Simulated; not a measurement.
## MgI2 (P-3m1): V_I, q = +1

How does the lattice of MgI2 (P-3m1) respond to V_I at charge +1, and which states lie at the filling edge? The model is a cell of 54 host atoms with 1 I taken out.

Program: an electronic-structure code. Level of theory: plane-wave PAW DFT, PBEsol and PBEsol with spin-orbit coupling; relaxation and single points of a defect supercell at fixed charge in a uniform background. Results are calculated unless marked as measured.

### 1. The starting structure

The cell holds 53 atoms: 18 Mg and 35 I. Cell: a = 12.389 Å, b = 12.389 Å, c = 14.051 Å, α = 90.0°, β = 90.0°, γ = 120.0°. It derives from MgI2 (space group P-3m1). Nearest the centre at fractional (0.556, 0.444, 0.381): Mg45 at 2.91 Å, Mg51 at 2.91 Å, Mg27 at 2.91 Å, I46 at 4.10 Å, I23 at 4.10 Å, I28 at 4.10 Å, I21 at 4.13 Å, I44 at 4.13 Å. The cell carries charge +1.

Coordinates:

```xyz
53
Lattice="12.3894 0.0000 0.0000 -6.1947 10.7295 0.0000 0.0000 0.0000 14.0514" Properties=species:S:1:pos:R:3 pbc="T T T"
Mg    0.0000    0.0000    0.0000
I     0.0000    2.3843    1.6689
I     2.0649    1.1922    5.3568
Mg    0.0000    0.0000    7.0257
I     0.0000    2.3843    8.6946
I     2.0649    1.1922   12.3824
Mg   -2.0649    3.5765    0.0000
I    -2.0649    5.9608    1.6689
I     0.0000    4.7687    5.3568
Mg   -2.0649    3.5765    7.0257
I    -2.0649    5.9608    8.6946
I     0.0000    4.7687   12.3824
Mg   -4.1298    7.1530    0.0000
I    -4.1298    9.5373    1.6689
I    -2.0649    8.3452    5.3568
Mg   -4.1298    7.1530    7.0257
I    -4.1298    9.5373    8.6946
I    -2.0649    8.3452   12.3824
Mg    4.1298    0.0000    0.0000
I     4.1298    2.3843    1.6689
I     6.1947    1.1922    5.3568
Mg    4.1298    0.0000    7.0257
I     4.1298    2.3843    8.6946
I     6.1947    1.1922   12.3824
Mg    2.0649    3.5765    0.0000
I     2.0649    5.9608    1.6689
Mg    2.0649    3.5765    7.0257
I     2.0649    5.9608    8.6946
I     4.1298    4.7687   12.3824
Mg    0.0000    7.1530    0.0000
I     0.0000    9.5373    1.6689
I     2.0649    8.3452    5.3568
Mg    0.0000    7.1530    7.0257
I     0.0000    9.5373    8.6946
I     2.0649    8.3452   12.3824
Mg    8.2596    0.0000    0.0000
I     8.2596    2.3843    1.6689
I    10.3245    1.1922    5.3568
Mg    8.2596    0.0000    7.0257
I     8.2596    2.3843    8.6946
I    10.3245    1.1922   12.3824
Mg    6.1947    3.5765    0.0000
I     6.1947    5.9608    1.6689
I     8.2596    4.7687    5.3568
Mg    6.1947    3.5765    7.0257
I     6.1947    5.9608    8.6946
I     8.2596    4.7687   12.3824
Mg    4.1298    7.1530    0.0000
I     4.1298    9.5373    1.6689
I     6.1947    8.3452    5.3568
Mg    4.1298    7.1530    7.0257
I     4.1298    9.5373    8.6946
I     6.1947    8.3452   12.3824
```

Known beforehand: the electronic dielectric constant, (4.46, 4.46, 3.81), and the static one, (8.67, 8.67, 4.48), from a response run on this crystal (DFPT, PBEsol) at that run's own cell.

The cell's shortest repeat is 12.4 Å.

### 2. Geometry, PBEsol

Random displacements of about 0.05 Å break the site symmetry at the start, so that the relaxation can reach a distorted minimum if there is one. Forces are taken at one point at (¼, ¼, ¼). The cell holds 1 electron fewer than the neutral one, with a uniform background that keeps it neutral on the whole.

Input file qp1.relax/input.yaml:

```yaml
crystal:
  lattice:
    - [4.12978682, 3.0e-08, 0.0]
    - [-2.06489344, 3.57650028, 0.0]
    - [0.0, 0.0, 7.02568695]
  atoms:
    - { symbol: Mg, position: [0.0, 0.0, 0.0] }
    - { symbol: I, position: [0.333333, 0.666667, 0.237548] }
    - { symbol: I, position: [0.666667, 0.333333, 0.762452] }
  supercell: [3, 3, 2]
  defects: [{ vacancy: 26 }]
total_charge: 1
basis:
  ecutwfc: 420
  xc_grid: 2
hamiltonian:
  xc: pbesol
  pseudopotentials: { kind: paw, paw: { folder: soft_1 }, xc_functional: pbe }
kpoints:
  mp_grid: { grid: [1, 1, 1], shift: [0.25, 0.25, 0.25] }
scf:
  occupations: { method: fixed }
  max_iter: 80
output:
  forces: true
  charged_corrections:
    epsilon: [4.46, 4.46, 3.81]
    static_epsilon: [8.67, 8.67, 4.48]
    defect_position: [0.555556, 0.444444, 0.381227]
relax:
  f_tol: 0.02
  max_steps: 60
  random_displacement: { amplitude: 0.05, seed: 7991 }
checkpoint:
  write: "../qp1.relax.run"
  compress: false
  write_wavefunctions: true
  write_every: 100000
```

The run is started by

```
$ dft run input.yaml --threads 5 --pin off --max-ram 65945MiB --backend cuda --events-out ev --progress --plain --runs-dir out
```

Numbers of over 12 decimals in the logs are rounded to 6 here.

Output:

```text
[... repeated set-up lines and file paths are left out, and long positions are rounded to six places ...]
Engine: dft, x86_64-unknown-linux-gnu
Pseudopotentials: kind: paw
Pseudopotential: Mg, paw, valence charge 10, recommended cutoff 420 eV (normal), soft_1/Mg.paw
Pseudopotential: I, paw, valence charge 17, recommended cutoff 420 eV (normal), soft_1/I.paw
Functional definition: PBEsol
  exchange = pbesol_x
  correlation = pbesol_c
device memory: the entry about to start is reckoned to put 6.1 GiB on a device that reports 78.6 GiB free
GPU FFT provider: cuFFT
GPU libraries: cuBLAS 13.8.2, cuFFT 12.4.0, cuSOLVER 12.3.4
Crystal: 53 atoms, lattice volume = 1867.872 Å³
Basis set: ecut = 420 eV, 36557 PW (Γ), exchange–correlation on 180×180×192 points (8 copies of the dense FFT grid, shifted against one another)
Bands: 465, of which v1, the nominal top of the filled ones, is band 387 counted from 1 (386 counted from 0)
Symmetry: 1 space group operations
k-points: 1
Non-local potential: Mg, projectors of the file, l = 0: 3, l = 1: 2, l = 2: 1
Non-local potential: I, projectors of the file, l = 0: 2, l = 1: 2, l = 2: 2, l = 3: 1
PAW form: soft (Blöchl's): semilocal exchange-correlation on the pseudo side does not see the compensation charge
PAW frozen core: Mg, regenerated for the run's functional, and the local potential with it (the file was generated under x = pbe(κ = 0.804, μ = 0.219515), c = pbe(β = 0.066725))
PAW frozen core: I, regenerated for the run's functional, and the local potential with it (the file was generated under x = pbe(κ = 0.804, μ = 0.219515), c = pbe(β = 0.066725))
PAW one-centre angular grid: Mg, 110 points (default); XC on 64 Gauss nodes
PAW one-centre angular grid: I, 590 points (default); XC on 64 Gauss nodes
Initial density: superposition of atomic densities (chi_scale 0.1, normalization cell), built separately for each of the 2 bonded fragments (scf.initial_density.interfragment_charge_transfer: auto; true builds it for the cell as a whole; [...]
Initial wavefunctions: pseudopotential atomic-orbital guess
GPU buffer pool allocated for 777600 grid points (all kernels)
GPU transforms: local potential and band sums: pruned to the plane-wave sphere, on 81×81×96
Functional: x = pbesol(κ = 0.804, μ = 0.123457), c = pbesol(β = 0.046)
SCF iter   1: F=—  HF=-294632.045824 eV  |F-HF|=—  |Δ(HF+E_count)|=         —  Δρ=4.11e-2  dr2=7.43e1  ethr=3.10e-3  ⟨swp⟩=5.0  Hψ=1687  notcnv=0  defer=72
preconditioner: auto → Resta (q_TF=auto, 2.356 Å⁻¹)  ε∞=3.2  [insulator: Δε(μ)=2.158 eV  Ē_g=9.732 eV  n_scr=406 (ndim 8)  ℏωp=14.4 eV  f_vac=0.105  ε∞_Penn≈3.2]
SCF iter   2: F=—  HF=-294613.205362 eV  |F-HF|=—  |Δ(HF+E_count)|=    1.88e1  Δρ=1.66e-2  dr2=6.22e0  ethr=3.10e-3  ⟨swp⟩=4.0  Hψ=902  notcnv=0  defer=76
SCF iter   3: F=—  HF=-294612.148728 eV  |F-HF|=—  |Δ(HF+E_count)|=    1.06e0  Δρ=5.76e-3  dr2=6.52e-1  ethr=8.04e-4  ⟨swp⟩=3.0  Hψ=599  notcnv=0  defer=76
SCF iter   4: F=—  HF=-294612.137813 eV  |F-HF|=—  |Δ(HF+E_count)|=   1.09e-2  Δρ=9.80e-4  dr2=5.94e-2  ethr=8.42e-5  ⟨swp⟩=4.0  Hψ=909  notcnv=0  defer=76
SCF iter   5: F=—  HF=-294612.138636 eV  |F-HF|=—  |Δ(HF+E_count)|=   8.23e-4  Δρ=3.88e-4  dr2=8.75e-3  ethr=7.68e-6  ⟨swp⟩=4.0  Hψ=504  notcnv=0  defer=76
SCF iter   6: F=—  HF=-294612.144467 eV  |F-HF|=—  |Δ(HF+E_count)|=   5.83e-3  Δρ=1.33e-4  dr2=1.03e-3  ethr=1.13e-6  ⟨swp⟩=3.0  Hψ=573  notcnv=0  defer=76
SCF iter   7: F=—  HF=-294612.146243 eV  |F-HF|=—  |Δ(HF+E_count)|=   1.78e-3  Δρ=4.53e-5  dr2=1.13e-4  ethr=1.33e-7  ⟨swp⟩=4.0  Hψ=580  notcnv=0  defer=76
SCF iter   8: F=—  HF=-294612.146514 eV  |F-HF|=—  |Δ(HF+E_count)|=   2.71e-4  Δρ=1.71e-5  dr2=1.33e-5  ethr=1.46e-8  ⟨swp⟩=3.0  Hψ=886  notcnv=0  defer=76
SCF iter   9: F=-294612.146580 eV  HF=-294612.146573 eV  |F-HF|=7.07e-6  |Δ(HF+E_count)|=   5.94e-5  Δρ=5.30e-6  dr2=1.50e-6  ethr=1.29e-9  ⟨swp⟩=4.0  Hψ=1349  notcnv=0
SCF 1 converged in 9 iterations: F = -294612.146580 eV  dr2 = 1.50e-6
  greatest PAW one-centre occupation: 1.000 electrons in one spin orbital (limit 2), on the Mg atom at site 6 (counted from 0), in its partial waves of l = 0
relax step   1: F+E_penalty+E_count = -294612.14658036 eV  Δ(F+E_penalty+E_count) = +0.000e0 eV  max|allowed force component| = 9.776e-1 eV/Å  Δτ_max = 0.0000 Å  (9 SCF iters, dr2 threshold 1.00e-5 eV, accepted)
[... the SCF cycles and remarks between the steps are left out from here to the last step ...]
relax step   2: F+E_penalty+E_count = -294612.86194722 eV  Δ(F+E_penalty+E_count) = -7.154e-1 eV  max|allowed force component| = 3.471e-1 eV/Å  Δτ_max = 0.1946 Å  (7 SCF iters, dr2 threshold 5.97e-5 eV, accepted)
relax step   3: F+E_penalty+E_count = -294613.00323368 eV  Δ(F+E_penalty+E_count) = -1.413e-1 eV  max|allowed force component| = 7.859e-2 eV/Å  Δτ_max = 0.1246 Å  (7 SCF iters, dr2 threshold 7.53e-6 eV, accepted)
relax step   4: F+E_penalty+E_count = -294613.00790966 eV  Δ(F+E_penalty+E_count) = -4.676e-3 eV  max|allowed force component| = 3.265e-2 eV/Å  Δτ_max = 0.0345 Å  (7 SCF iters, accepted)
SCF iter   1: F=—  HF=-294613.005199 eV  |F-HF|=—  |Δ(HF+E_count)|=         —  Δρ=2.56e-4  dr2=7.57e-4  ethr=2.19e-6  ⟨swp⟩=6.0  Hψ=916  notcnv=0  defer=76
SCF iter   2: F=—  HF=-294613.005139 eV  |F-HF|=—  |Δ(HF+E_count)|=   5.99e-5  Δρ=1.36e-4  dr2=1.83e-4  ethr=9.78e-8  ⟨swp⟩=2.0  Hψ=634  notcnv=0  defer=76
SCF iter   3: F=—  HF=-294613.005197 eV  |F-HF|=—  |Δ(HF+E_count)|=   5.74e-5  Δρ=1.37e-5  dr2=3.45e-6  ethr=2.36e-8  ⟨swp⟩=2.0  Hψ=767  notcnv=0  defer=76
SCF iter   4: F=—  HF=-294613.008459 eV  |F-HF|=—  |Δ(HF+E_count)|=   3.26e-3  Δρ=4.13e-6  dr2=4.61e-7  ethr=4.46e-10  ⟨swp⟩=2.0  Hψ=780  notcnv=0  defer=76
SCF iter   5: F=-294613.008459 eV  HF=-294613.008459 eV  |F-HF|=3.05e-8  |Δ(HF+E_count)|=   1.68e-7  Δρ=1.16e-6  dr2=9.37e-8  ethr=1.29e-11  ⟨swp⟩=4.0  Hψ=1383  notcnv=0
SCF 5 converged in 5 iterations: F = -294613.008459 eV  dr2 = 9.37e-8
relax step   5: F+E_penalty+E_count = -294613.00845889 eV  Δ(F+E_penalty+E_count) = -5.492e-4 eV  max|allowed force component| = 4.589e-3 eV/Å  Δτ_max = 0.0113 Å  (5 SCF iters, accepted)
NSCF: frozen V_eff on 1 k-points
the band table was solved once a step of the walk had ended and its energy, with any forces and stress, was formed, with the checks that follow a solve (2791 applications of the Hamiltonian). They found nothing against the state; [...]
SCF converged after 5 iterations
Free energy (F): -294613.008459 eV
Harris-Foulkes:  -294613.008459 eV  (|F-HF|=3.05e-8)
Internal energy: -294613.008459 eV  (E = F + TS)
E sigma→0 (E₀):  -294613.008459 eV
Fermi energy:    4.515214 eV
--- Per-component energies (eV) ---
  E_band       = -20130.954725
  E_kinetic    = 6844.796308
  E_local      = -115377.004343  (includes V_loc(G=0)·N_el)
  E_nonlocal   = 7654.088219
  E_hartree    = 48786.523465
  E_xc         = -4218.477280
  E_vxc        = -4486.755480  (∫ρ·V_xc dr)
  E_paw        = -169883.266520  (= ΣΔE_a)
  E_vpaw       = -12339.030229  (= ΣTr[D̂ρ^β])
  E_aug_tail   = -0.089231  (compensation charges beyond the density's cutoff)
  E_ewald      = -68435.063354
  E_core_change = 15.484277  (= ΣΔE_core)
  E_smearing   = -0.000000  (= −TS)
  E_closure    = -0.000000  (closes the sum)
  E_deformation_potential = 10.966337  (in the stress; not in F)
  Σ components = -294613.008459   (vs F -294613.008459, Δ=0.00e0)
--- Forces (eV/Å), atoms counted from 1 ---
  atom   1  Mg     0.00008230     0.00000563    -0.00007154
  atom   2  I     -0.00073659    -0.00040330     0.00030952
  atom   3  I     -0.00333680     0.00002383    -0.00006706
  [... 17 atoms left out ...]
  atom  21  I      0.00123412    -0.00033109     0.00015132
  [... 1 atom left out ...]
  atom  23  I     -0.00136445    -0.00373871     0.00075147
  [... 3 atoms left out ...]
  atom  27  Mg     0.00136801     0.00064952     0.00417911
  atom  28  I     -0.00458917     0.00207737     0.00024398
  [... 15 atoms left out ...]
  atom  44  I      0.00161878    -0.00134651    -0.00022567
  atom  45  Mg    -0.00138711     0.00004205     0.00240156
  atom  46  I      0.00321054     0.00362083     0.00150069
  [... 3 atoms left out ...]
  atom  50  I     -0.00170889     0.00138443    -0.00036968
  atom  51  Mg    -0.00056330    -0.00104915     0.00280255
  [... 2 atoms left out ...]
  max |Σ_I F_I| component: 9.51e-5 eV/Å
--- Charged-cell corrections in eV (Makov–Payne, q = +1.000 e, ε = [8.670, 8.670, 4.480]) ---
  F (periodic)     = -294613.008459  (uncorrected; the corrections below are reported, never added to it)
  E_corr1          = +0.214973  (monopole, q²α_M/2ε̄L, of the cell on which ε is isotropic)
  F Makov-Payne    = -294612.793486  (F + E_corr1; no measured alignment; for a localised charge, not one spread in a band: unchecked)
  no potential alignment in this run, which stands beside a crystal: run the host's input off dft write-host-input, and read the two finished runs by dft place-levels (neither reads a slab, a wire or a sheet, whose cell leaves a vacuum)
--- Band table (eV) ---
  k-point 0: bands = ["-70.6223", "-70.6219", "-70.6113", "-70.5149", [... 457 left out ...] "11.6693", "11.6962", "11.7406", "11.7954"]
--- Relaxed structure (5 steps of the walk, 5 accepted, 0 SCFs on fresh bases) ---
  F+E_penalty+E_count = -294613.00845889 eV   max|allowed force component| = 4.589e-3 eV/Å
  atoms:
    - { symbol: Mg, position: [-7.446539184793665e-5, 0.000194, -0.000253] }
    - { symbol: I, position: [0.111209, 0.222411, 0.118306] }
    - { symbol: I, position: [0.222523, 0.115250, 0.379882] }
    [... 17 atoms left out ...]
    - { symbol: I, position: [0.557764, 0.114825, 0.379411] }
    [... 1 atom left out ...]
    - { symbol: I, position: [0.448115, 0.229436, 0.607671] }
    [... 3 atoms left out ...]
    - { symbol: Mg, position: [0.305634, 0.320008, 0.509170] }
    - { symbol: I, position: [0.447843, 0.552232, 0.608919] }
    [... 15 atoms left out ...]
    - { symbol: I, position: [0.885188, 0.442268, 0.379412] }
    - { symbol: Mg, position: [0.680152, 0.319929, 0.508007] }
    - { symbol: I, position: [0.770603, 0.551949, 0.607704] }
    [... 3 atoms left out ...]
    - { symbol: I, position: [0.884812, 0.777582, 0.379933] }
    - { symbol: Mg, position: [0.680046, 0.694448, 0.509204] }
    [... 2 atoms left out ...]
```

Elapsed: 7 s, on 1 × NVIDIA H100 80GB HBM3 with 5 threads of AMD EPYC 7R13 (Zen 3), shared host; peak memory 2 GiB.

Relaxation path:

```tsv
step	energy less that of the first step (eV)	largest force component (eV/Å)
1	0.0000	0.9776
2	-0.7154	0.3471
3	-0.8567	0.0786
4	-0.8613	0.0327
5	-0.8619	0.0046
```

The atoms that moved most (Å, from the sites as typed, ahead of the random displacement, the mean shift of all atoms taken out):

```tsv
atom	dx	dy	dz	length
Mg51	-0.001	0.295	0.134	0.324
Mg27	-0.256	-0.146	0.134	0.324
Mg45	0.255	-0.147	0.117	0.317
I23	0.006	0.074	-0.151	0.168
I46	-0.061	-0.042	-0.151	0.168
I5	-0.078	-0.054	0.136	0.166
I52	0.007	0.096	0.136	0.166
I40	0.079	-0.046	0.127	0.156
```

The largest force component ends at 0.0046 eV/Å, within the tolerance of 0.02 eV/Å. The energy fell by 0.86 eV, counted from the randomly displaced start.

Neighbours of the ideal centre at the end:

```tsv
atom	distance (Å)
Mg45	3.212
Mg27	3.228
Mg51	3.229
I23	3.930
I46	3.931
I28	3.947
I44	4.098
I21	4.098
I3	4.103
I50	4.104
I9	4.107
I32	4.108
```

### 3. Single point

This run also reports how far each state near the gap is spread.

Input file qp1.semi/input.yaml:

```yaml
crystal:
  checkpoint: "../qp1.relax.run"
  host: checkpoint
total_charge: 1
basis:
  ecutwfc: 420
  xc_grid: 2
hamiltonian:
  xc: pbesol
  pseudopotentials: { kind: paw, paw: { folder: soft_1 }, xc_functional: pbe }
kpoints:
  mp_grid: { grid: [1, 1, 1], shift: [0.25, 0.25, 0.25] }
scf:
  occupations: { method: fixed }
  max_iter: 80
output:
  forces: true
  charged_corrections:
    epsilon: [4.46, 4.46, 3.81]
    static_epsilon: [8.67, 8.67, 4.48]
    defect_position: [0.555556, 0.444444, 0.381227]
  eigenvalues: true
  eigenstates: { localisation: true }
  populations: true
checkpoint:
  read: "../qp1.relax.run"
  write: "../qp1.semi.run"
  compress: false
  write_wavefunctions: false
  write_every: 100000
```

Output:

```text
[...]
crystal.checkpoint: the structure is that of <dir>, a `relax` run, at its step 5: its result, under pbesol at a charge of 1 e; 53 atoms read, 0 with a starting moment; crystal.structure_sha256 for this input is
[...]
GPU FFT provider: cuFFT
GPU libraries: cuBLAS 13.8.2, cuFFT 12.4.0, cuSOLVER 12.3.4
Crystal: 53 atoms, lattice volume = 1867.872 Å³
Basis set: ecut = 420 eV, 36557 PW (Γ), exchange–correlation on 180×180×192 points (8 copies of the dense FFT grid, shifted against one another)
Bands: 465, of which v1, the nominal top of the filled ones, is band 387 counted from 1 (386 counted from 0)
Symmetry: 1 space group operations
[...]
k-points: 1
[...]
GPU buffer pool allocated for 777600 grid points (all kernels)
[...]
SCF iter   1: F=—  HF=-294613.008459 eV  |F-HF|=—  |Δ(HF+E_count)|=         —  Δρ=1.16e-6  dr2=9.36e-8  ethr=3.83e-11  ⟨swp⟩=3.0  Hψ=1150  notcnv=0
[...]
SCF iter   2: F=-294613.008459 eV  HF=-294613.008459 eV  |F-HF|=1.53e-8  |Δ(HF+E_count)|=   2.62e-9  Δρ=5.87e-7  dr2=1.59e-8  ethr=1.21e-11  ⟨swp⟩=4.0  Hψ=1242  notcnv=0
SCF 1 converged in 2 iterations: F = -294613.008459 eV  dr2 = 1.59e-8
[...]
SCF converged after 2 iterations
Free energy (F): -294613.008459 eV
[...]
Internal energy: -294613.008459 eV  (E = F + TS)
E sigma→0 (E₀):  -294613.008459 eV
Fermi energy:    4.515212 eV
[...]
--- Forces (eV/Å), atoms counted from 1 ---
  atom   1  Mg     0.00007874     0.00000658    -0.00006025
  atom   2  I     -0.00074324    -0.00040628     0.00032755
  atom   3  I     -0.00335617     0.00002424    -0.00009314
  [... 17 atoms left out ...]
  atom  21  I      0.00125039    -0.00033679     0.00012387
  [... 1 atom left out ...]
  atom  23  I     -0.00136095    -0.00372748     0.00072662
  [... 3 atoms left out ...]
  atom  27  Mg     0.00136204     0.00064521     0.00417058
  atom  28  I     -0.00458057     0.00207413     0.00021614
  [... 15 atoms left out ...]
  atom  44  I      0.00163587    -0.00135613    -0.00025176
  atom  45  Mg    -0.00138234     0.00003952     0.00238592
  atom  46  I      0.00319990     0.00361426     0.00147410
  [... 3 atoms left out ...]
  atom  50  I     -0.00171223     0.00140048    -0.00039832
  atom  51  Mg    -0.00056233    -0.00103854     0.00279269
  [... 2 atoms left out ...]
  max |Σ_I F_I| component: 8.22e-5 eV/Å
[...]
F Makov-Payne    = n/a  (the rows are of the electrons' constant alone; dft place-levels tells what screens the charge)
[...]
--- Band table (eV) ---
[...]
--- Löwdin populations: 53 sites ---
  site symbol       q [e]
     0     Mg      8.6509
     1      I     17.5582
     2      I     17.5369
  [... 17 atoms left out ...]
    20      I     17.5335
  [... 1 atom left out ...]
    22      I     17.5369
  [... 3 atoms left out ...]
    26     Mg      8.6502
    27      I     17.5371
  [... 15 atoms left out ...]
    43      I     17.5335
    44     Mg      8.6509
    45      I     17.5370
  [... 3 atoms left out ...]
    49      I     17.5369
    50     Mg      8.6503
  [... 2 atoms left out ...]
  spilling = 0.005296 (of n_electrons = 774.000000)
```

Wall time 3.9 s (1 × NVIDIA H100 80GB HBM3 with 5 threads); peak memory 1.6 GiB.

[end of part 1 of 2]

[Logs are printed without paths, hosts, clocks, repeated set-up lines and the standing remarks that a program may print on its own settings, such as how far it seeks lower states.]

[Hosts, paths, dates, database ids (printed as entryN), source tags and the programs' standing remarks are cut or masked in the printed files.]

[A defect's name tells the site on which it was built; relaxed atoms can leave that site.]

[For some hosts the program warned that the k-mesh of the response run may be too coarse for force constants and the static dielectric constant; such warnings are not shown here.]
